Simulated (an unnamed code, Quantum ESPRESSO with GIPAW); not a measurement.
# 11B and 31P NMR of BPO4, calculated

Wanted: NMR shieldings and quadrupolar couplings for each site of BPO4.

Program: Quantum ESPRESSO with GIPAW 8.0dev (patched build). Level of theory: DFT, PBEsol, plane-wave PAW (pslibrary 1.0.0 recipes), scalar-relativistic, GIPAW; a patched development version of the program. Results are calculated unless marked as measured.

## (1) The structure

It takes space group P3_121 (No. 152, trigonal). Conventional cell: a = 4.461 Å, b = 4.461 Å, c = 9.900 Å, α = 90.00°, β = 90.00°, γ = 120.00°. P has 4 O at 1.53 to 1.54 Å nearest. Nearest to O lie 1 B at 1.46 Å and 1 P at 1.54 Å. O has 1 B at 1.46 Å and 1 P at 1.53 Å nearest. Nearest to B lie 4 O at 1.46 Å. Farther neighbours and most contacts between anions are not listed.

The cell is an entry of the Crystallography Open Database; it need not be the form that is stable at ambient conditions.

This structure had its atoms relaxed beforehand (DFT, PBEsol, plane-wave PAW, default files (PAW set soft_2), scalar-relativistic, the unnamed code), starting from the database entry, since shieldings follow bond lengths closely.

## (2) The SCF step

The shielding is a linear response of the occupied states, which this run provides. It is converged far beyond what an energy needs, since the response uses the wavefunctions themselves. No empty states are asked for: the response is solved without them. The mesh has a spacing of 0.41 Å⁻¹ at most. The PAW files were made with ld1.x from the pslibrary 1.0.0 recipes, with GIPAW reconstruction switched on.

scf.in

```
&control
  calculation = 'scf'
  prefix = 'x'
  outdir = './tmp/'
  pseudo_dir = './'
/
&system
  ibrav = 0
  nat = 18
  ntyp = 3
  ecutwfc = 55
  ecutrho = 330
  nbnd = 48
/
&electrons
  conv_thr = 1.0d-10
  mixing_beta = 0.7
  electron_maxstep = 100
/
ATOMIC_SPECIES
  P 30.974 P.pbesol-n-kjpaw_psl.1.0.0-gipaw.UPF
  O 15.999 O.pbesol-n-kjpaw_psl.1.0.0-gipaw.UPF
  B 10.810 B.pbesol-n-kjpaw_psl.1.0.0-gipaw.UPF
CELL_PARAMETERS angstrom
  4.46050000 0.00000000 0.00000000
  -2.23025000 3.86290631 0.00000000
  0.00000000 0.00000000 9.90000000
ATOMIC_POSITIONS crystal
  P 0.53666622 0.53666622 0.50000000
  P -0.00000000 0.46333378 0.16666667
  P 0.46333378 0.00000000 0.83333333
  O 0.59537082 0.86919327 0.94995613
  O 0.13080673 0.72617755 0.28328946
  O 0.27382245 0.40462918 0.61662280
  O 0.86919327 0.59537082 0.05004387
  O 0.72617755 0.13080673 0.71671054
  O 0.40462918 0.27382245 0.38337720
  O 0.59699497 0.88301926 0.44448608
  O 0.11698074 0.71397571 0.77781942
  O 0.28602429 0.40300503 0.11115275
  O 0.88301926 0.59699497 0.55551392
  O 0.71397571 0.11698074 0.22218058
  O 0.40300503 0.28602429 0.88884725
  B 0.53600298 0.53600298 0.00000000
  B -0.00000000 0.46399702 0.66666667
  B 0.46399702 0.00000000 0.33333333
K_POINTS automatic
  4 4 2 0 0 0
```

On the command line:

```bash
> mpirun -np 8 pw.x -nk 8 -in scf.in > scf.out
```

The log of the run:

```text
using ibrav=0 with symmetry is DISCOURAGED, use correct ibrav instead

     bravais-lattice index     =            0
     lattice parameter (alat)  =       8.4291  a.u.
     unit-cell volume          =    1151.1436 (a.u.)^3
     number of atoms/cell      =           18
     number of atomic types    =            3
     number of electrons       =        96.00
     number of Kohn-Sham states=           48
     kinetic-energy cutoff     =      55.0000  Ry
     charge density cutoff     =     330.0000  Ry
     scf convergence threshold =      1.0E-10
     mixing beta               =       0.7000
     number of iterations used =            8  plain     mixing
     Exchange-correlation= SLA-PW-PSX-PSC
                           (   1   4  10   8   0   0   0)
[...]
P                 5.00    30.97400     P ( 1.00)
     O                 6.00    15.99900     O ( 1.00)
     B                 3.00    10.81000     B ( 1.00)

      6 Sym. Ops. (no inversion) found ( 4 have fractional translation)
[...]
number of k points=     8
[...]
Dense  grid:   116635 G-vectors     FFT dimensions: (  50,  50, 120)

     Smooth grid:    63401 G-vectors     FFT dimensions: (  40,  40,  90)

     Check: negative core charge=   -0.000005

     Initial potential from superposition of free atoms

     starting charge      95.9987, renormalised to      96.0000
     Starting wfcs are   72 randomized atomic wfcs

     Self-consistent Calculation

     iteration #  1     ecut=    55.00 Ry     beta= 0.70
     Davidson diagonalization with overlap
     ethr =  1.00E-02,  avg # of iterations =  2.0

     total energy              =    -688.41601012 Ry
     estimated scf accuracy    <       4.68981198 Ry

     iteration #  2     ecut=    55.00 Ry     beta= 0.70
     Davidson diagonalization with overlap
     ethr =  4.89E-03,  avg # of iterations =  6.6

     total energy              =    -691.48939955 Ry
     estimated scf accuracy    <       2.12102027 Ry

     iteration #  3     ecut=    55.00 Ry     beta= 0.70
     Davidson diagonalization with overlap
     ethr =  2.21E-03,  avg # of iterations =  2.2

     total energy              =    -691.39911521 Ry
     estimated scf accuracy    <       0.60269591 Ry

[...]
total energy              =    -691.93756787 Ry
[...]
iteration # 40     ecut=    55.00 Ry     beta= 0.70
     Davidson diagonalization with overlap
     ethr =  6.33E-13,  avg # of iterations =  1.6

     total energy              =    -691.93756787 Ry
     estimated scf accuracy    <          1.2E-09 Ry

     iteration # 41     ecut=    55.00 Ry     beta= 0.70
     Davidson diagonalization with overlap
     ethr =  6.33E-13,  avg # of iterations =  6.4

     End of self-consistent calculation
     [one-electron energies left out]

!    total energy              =    -691.93756787 Ry
     total all-electron energy =     -3999.147773 Ry
     estimated scf accuracy    <          6.2E-12 Ry

     The total energy is the sum of the following terms:
     one-electron contribution =    -146.07507974 Ry
     hartree contribution      =     132.06351460 Ry
     xc contribution           =    -112.17605239 Ry
     ewald contribution        =    -318.33253216 Ry
     one-center paw contrib.   =    -247.41741818 Ry

     convergence has been achieved in  41 iterations
[...]
JOB DONE.
```

Wall time 82 s (8 MPI ranks of Arm Neoverse V2, shared host); peak memory 1.5 GiB; 11 min of CPU time.

It converged in 41 cycles to an estimated accuracy of 6e-12 Ry, on 8 irreducible k-points.

## (3) Magnetic response

A uniform field breaks periodicity, so gipaw.x applies it as a wave of small q and takes the limit. It solves for the first-order states, builds the induced current and gets the field at each nucleus by Biot–Savart; the PAW spheres add what the smooth waves miss near the nuclei. pawproj makes the reconstruction use the PAW data sets' own projectors.

nmr.in

```
&inputgipaw
  job = 'nmr'
  prefix = 'x'
  tmp_dir = './tmp/'
  restart_mode = 'from_scratch'
  verbosity = 'low'
  q_gipaw = 0.01
  spline_ps = .true.
  conv_threshold = 1.0d-14
  use_nmr_macroscopic_shape = .false.
  pawproj(1) = .true.
  pawproj(2) = .true.
  pawproj(3) = .true.
/
```

On the command line:

```bash
> mpirun -np 8 gipaw.x -in nmr.in > nmr.out
```

The log of the run:

```text
[banner, memory and clock lines left out]
[a note of our patched build left out]

     Parallelizing q-star over 1 images

     IMPORTANT: XC functional enforced from input :
     Exchange-correlation= PBESOL
                           (   1   4  10   8   0   0   0)
     Any further DFT definition will be discarded
     Please, verify this is what you really want

     Check: negative core charge=   -0.000005
[...]
WARNING: some symmetry operations do not permute x, y and z, so the susceptibility and the shape term are
     wrong: all shieldings move alike (in wurtzite BN nosym gave 13 and 6 ppm more at 3 and 6 points an axis).
     Run pw.x with nosym, and raise the mesh until the susceptibility stays

     alpha_pv=     43.1472 eV

     spline_ps is .false., expect some extrapolation errors

     q-space interpolation up to    66.00 Rydberg

     GIPAW job: nmr
     NMR macroscopic correction: no
[...]
Computing the magnetic susceptibility     isolve=0    ethr=  0.1000E-13
     Starting from scratch
     k-point #    1 of     8      pool #  1    cpu time:       0.9
[...]
End of magnetic susceptibility calculation

     f-sum rule (1st term):
           -90.6399          0.0000          0.0000
             0.0000        -90.6399          0.0000
             0.0000         -0.0000        -90.6454

     f-sum rule (2nd term):
            -2.1816          0.0000          0.0000
             0.0000         -2.1816          0.0000
             0.0000         -0.0000         -2.1757

     f-sum rule (should be   -92.8158):
           -92.8215          0.0000          0.0000
             0.0000        -92.8215          0.0000
             0.0000         -0.0000        -92.8211

[... susceptibilities left out ...]
     Contributions to the NMR chemical shifts: -------------------------------

     Macroscopic shape contribution in ppm:                    0.00
             0.0000          0.0000          0.0000
             0.0000          0.0000          0.0000
             0.0000          0.0000          0.0000

     Core contribution in ppm:

     Atom  1  P   pos: (  0.268333  0.464767  1.109741)  core sigma:         907.87
     Atom  2  P   pos: ( -0.231667  0.401259  0.369914)  core sigma:         907.87
     Atom  3  P   pos: (  0.463334  0.000000  1.849568)  core sigma:         907.87
     Atom  4  O   pos: (  0.160774  0.752743  2.108411)  core sigma:         270.50
     Atom  5  O   pos: ( -0.232282  0.628888  0.628756)  core sigma:         270.50
     Atom  6  O   pos: (  0.071508  0.350419  1.368583)  core sigma:         270.50
     Atom  7  O   pos: (  0.571508  0.515606  0.111071)  core sigma:         270.50
     Atom  8  O   pos: (  0.660774  0.113282  1.590726)  core sigma:         270.50
     Atom  9  O   pos: (  0.267718  0.237137  0.850899)  core sigma:         270.50
     Atom 10  O   pos: (  0.155485  0.764717  0.986529)  core sigma:         270.50
     Atom 11  O   pos: ( -0.240007  0.618321  1.726356)  core sigma:         270.50
     Atom 12  O   pos: (  0.084522  0.349013  0.246702)  core sigma:         270.50
     Atom 13  O   pos: (  0.584522  0.517013  1.232953)  core sigma:         270.50
     Atom 14  O   pos: (  0.655485  0.101308  0.493126)  core sigma:         270.50
     Atom 15  O   pos: (  0.259993  0.247704  1.972781)  core sigma:         270.50
     Atom 16  B   pos: (  0.268001  0.464192  0.000000)  core sigma:         164.77
     Atom 17  B   pos: ( -0.231999  0.401833  1.479655)  core sigma:         164.77
     Atom 18  B   pos: (  0.463997  0.000000  0.739827)  core sigma:         164.77

     Bare contribution in ppm:

     Atom  1  P   pos: (  0.268333  0.464767  1.109741)  bare sigma:         -41.56
[...]
Atom  2  P   pos: ( -0.231667  0.401259  0.369914)  bare sigma:         -41.56
[...]
Atom  3  P   pos: (  0.463334  0.000000  1.849568)  bare sigma:         -41.56
[...]
Atom  4  O   pos: (  0.160774  0.752743  2.108411)  bare sigma:          41.82
[...]
Atom  5  O   pos: ( -0.232282  0.628888  0.628756)  bare sigma:          41.82
[...]
Atom  6  O   pos: (  0.071508  0.350419  1.368583)  bare sigma:          41.82
[...]
Atom  7  O   pos: (  0.571508  0.515606  0.111071)  bare sigma:          41.82
[...]
Atom  8  O   pos: (  0.660774  0.113282  1.590726)  bare sigma:          41.82
[...]
Atom  9  O   pos: (  0.267718  0.237137  0.850899)  bare sigma:          41.82
[...]
Atom 10  O   pos: (  0.155485  0.764717  0.986529)  bare sigma:          43.58
[...]
Atom 11  O   pos: ( -0.240007  0.618321  1.726356)  bare sigma:          43.58
[...]
Atom 12  O   pos: (  0.084522  0.349013  0.246702)  bare sigma:          43.58
[...]
Atom 13  O   pos: (  0.584522  0.517013  1.232953)  bare sigma:          43.58
[...]
Atom 14  O   pos: (  0.655485  0.101308  0.493126)  bare sigma:          43.58
[...]
Atom 15  O   pos: (  0.259993  0.247704  1.972781)  bare sigma:          43.58
[...]
Atom  7  O   pos: (  0.571508  0.515606  0.111071)  para_oo sigma:          -2.96
[...]
Atom  8  O   pos: (  0.660774  0.113282  1.590726)  para_oo sigma:          -2.96
[...]
Atom  9  O   pos: (  0.267718  0.237137  0.850899)  para_oo sigma:          -2.96
[...]
Atom 10  O   pos: (  0.155485  0.764717  0.986529)  para_oo sigma:          -3.09
[...]
Atom 11  O   pos: ( -0.240007  0.618321  1.726356)  para_oo sigma:          -3.09
[...]
Atom 12  O   pos: (  0.084522  0.349013  0.246702)  para_oo sigma:          -3.09
[...]
Atom 13  O   pos: (  0.584522  0.517013  1.232953)  para_oo sigma:          -3.09
[...]
Atom 14  O   pos: (  0.655485  0.101308  0.493126)  para_oo sigma:          -3.09
[...]
Atom 15  O   pos: (  0.259993  0.247704  1.972781)  para_oo sigma:          -3.09
[...]
Atom 16  B   pos: (  0.268001  0.464192  0.000000)  para_oo sigma:          -0.15
[...]
Atom 17  B   pos: ( -0.231999  0.401833  1.479655)  para_oo sigma:          -0.15
[...]
Atom 18  B   pos: (  0.463997  0.000000  0.739827)  para_oo sigma:          -0.15
[...]
Paramagnetic US L_R Q_R contribution in ppm:

     Atom  1  P   pos: (  0.268333  0.464767  1.109741)  para_lq sigma:          24.86
[...]
Atom  2  P   pos: ( -0.231667  0.401259  0.369914)  para_lq sigma:          24.86
[...]
Atom  3  P   pos: (  0.463334  0.000000  1.849568)  para_lq sigma:          24.86
[...]
Atom  4  O   pos: (  0.160774  0.752743  2.108411)  para_lq sigma:        -202.52
[...]
Atom  5  O   pos: ( -0.232282  0.628888  0.628756)  para_lq sigma:        -202.52
[...]
Atom  6  O   pos: (  0.071508  0.350419  1.368583)  para_lq sigma:        -202.52
[...]
Atom  7  O   pos: (  0.571508  0.515606  0.111071)  para_lq sigma:        -202.52
[...]
Atom  8  O   pos: (  0.660774  0.113282  1.590726)  para_lq sigma:        -202.52
[...]
Atom  9  O   pos: (  0.267718  0.237137  0.850899)  para_lq sigma:        -202.52
[...]
Atom 10  O   pos: (  0.155485  0.764717  0.986529)  para_lq sigma:        -202.17
[...]
Atom 11  O   pos: ( -0.240007  0.618321  1.726356)  para_lq sigma:        -202.17
[...]
Atom 12  O   pos: (  0.084522  0.349013  0.246702)  para_lq sigma:        -202.17
[...]
Atom 13  O   pos: (  0.584522  0.517013  1.232953)  para_lq sigma:        -202.17
[...]
Atom 14  O   pos: (  0.655485  0.101308  0.493126)  para_lq sigma:        -202.17
[...]
Atom 15  O   pos: (  0.259993  0.247704  1.972781)  para_lq sigma:        -202.17
[...]
Atom 16  B   pos: (  0.268001  0.464192  0.000000)  para_lq sigma:          -3.22
[...]
Atom 17  B   pos: ( -0.231999  0.401833  1.479655)  para_lq sigma:          -3.22
[...]
Atom 18  B   pos: (  0.463997  0.000000  0.739827)  para_lq sigma:          -3.22
[...]
Total NMR chemical shifts in ppm: ---------------------------------------
     (adopting the Simpson convention for anisotropy and asymmetry)-----------

     Atom  1  P   pos: (  0.268333  0.464767  1.109741)  Total sigma:         316.28
           315.7251          8.1983        -19.4964
             8.1983        325.1917         11.2563
            27.3026        -15.7632        307.9251

     P       1    anisotropy:     20.47    eta:    0.6978
[...]
Atom  2  P   pos: ( -0.231667  0.401259  0.369914)  Total sigma:         316.28
[... its tensor is left out ...]
     Atom  3  P   pos: (  0.463334  0.000000  1.849568)  Total sigma:         316.28
[... its tensor is left out ...]
     Atom  4  O   pos: (  0.160774  0.752743  2.108411)  Total sigma:         154.64
           151.1297        -15.3243         20.9660
            -8.5729        137.9561        -12.5190
            23.5559        -16.6466        174.8304

     O       4    anisotropy:     59.61    eta:    0.1989
[...]
Atom  5  O   pos: ( -0.232282  0.628888  0.628756)  Total sigma:         154.64
[... its tensor is left out ...]
     Atom  6  O   pos: (  0.071508  0.350419  1.368583)  Total sigma:         154.64
[... its tensor is left out ...]
     Atom  7  O   pos: (  0.571508  0.515606  0.111071)  Total sigma:         154.64
[... its tensor is left out ...]
     Atom  8  O   pos: (  0.660774  0.113282  1.590726)  Total sigma:         154.64
[... its tensor is left out ...]
     Atom  9  O   pos: (  0.267718  0.237137  0.850899)  Total sigma:         154.64
[... its tensor is left out ...]
     Atom 10  O   pos: (  0.155485  0.764717  0.986529)  Total sigma:         160.40
           139.7792        -16.0954          3.0797
           -16.0806        190.3684        -22.1259
             3.7997        -17.7750        151.0562

     O      10    anisotropy:     63.71    eta:    0.2165
[...]
Atom 11  O   pos: ( -0.240007  0.618321  1.726356)  Total sigma:         160.40
[... its tensor is left out ...]
     Atom 12  O   pos: (  0.084522  0.349013  0.246702)  Total sigma:         160.40
[... its tensor is left out ...]
     Atom 13  O   pos: (  0.584522  0.517013  1.232953)  Total sigma:         160.40
[... its tensor is left out ...]
     Atom 14  O   pos: (  0.655485  0.101308  0.493126)  Total sigma:         160.40
[... its tensor is left out ...]
     Atom 15  O   pos: (  0.259993  0.247704  1.972781)  Total sigma:         160.40
[... its tensor is left out ...]
     Atom 16  B   pos: (  0.268001  0.464192  0.000000)  Total sigma:          90.36
            90.7562          0.2222         -3.0738
             0.2222         91.0128          1.7747
             2.4965         -1.4413         89.3164

     B      16    anisotropy:     -1.69    eta:    0.3851
[...]
Atom 17  B   pos: ( -0.231999  0.401833  1.479655)  Total sigma:          90.36
[... its tensor is left out ...]
     Atom 18  B   pos: (  0.463997  0.000000  0.739827)  Total sigma:          90.36
[... its tensor is left out ...]
```

The job ended after 6.2 min (8 MPI ranks; peak memory 1 GiB).

The f-sum rule is met to 0.0057 of 92.8 (0.006 %). Converged shieldings require that this miss be small, but a small miss does not prove them. gipaw.x warns that with these symmetry operations the susceptibility and the shape term are unreliable; the other terms are not touched.

From the symmetric part of each tensor, with principal values σ11 ≤ σ22 ≤ σ33: σ_iso is their mean, the span is σ33 − σ11 and the skew 3(σ_iso − σ22)/span. (gipaw.x prints an anisotropy in another convention.)

| site | atom no. | atoms in cell | σ_iso (ppm) | span (ppm) | skew |
| --- | --- | --- | --- | --- | --- |
| P | 1 | 3 | 316.3 | 25.2 | 0.25 |
| O(1) | 4 | 6 | 154.6 | 63.6 | 0.75 |
| O(2) | 10 | 6 | 160.4 | 68.3 | 0.73 |
| B | 16 | 3 | 90.4 | 1.9 | -0.54 |

The macroscopic shape term is switched off. For a spherical sample the valence susceptibility of this run would add about 9 ppm to every site, a rough estimate, since the susceptibility converges slowly and lacks part of the PAW terms, above all in hexagonal and trigonal cells. Differences within the crystal don't depend on it, but shieldings of different compounds can't be compared to better than a few ppm without it.

In this run the largest span is that of O(2) (site symmetry 1), with principal values 134.6, 143.8 and 202.9 ppm.

How the isotropic values are made up (ppm). The core part is that of the free atom's core; bare is the current of the smooth valence states; the last two are what the PAW spheres add to the diamagnetic and the paramagnetic current:

| site | core | bare | reconstruction, dia | reconstruction, para |
| --- | --- | --- | --- | --- |
| P | 907.9 | -41.6 | -1.9 | -548.1 |
| O(1) | 270.5 | 41.8 | 18.5 | -176.1 |
| O(2) | 270.5 | 43.6 | 18.5 | -172.1 |
| B | 164.8 | -45.2 | 2.9 | -32.1 |

(Continued in part 2 of 2.)

[Banner, clock, file and message-heading lines were taken out of the pw.x and gipaw.x logs.]

[Logs are printed without paths, hosts, clocks, repeated set-up lines and the standing remarks that a program may print on its own settings, such as how far it seeks lower states.]

[Hosts, paths, dates, database ids (printed as entryN), source tags and the programs' standing remarks are cut or masked in the printed files.]

[Where no reference line passes its bar on scatter, no shift is given, so a measured shift of this compound may stand uncompared.]
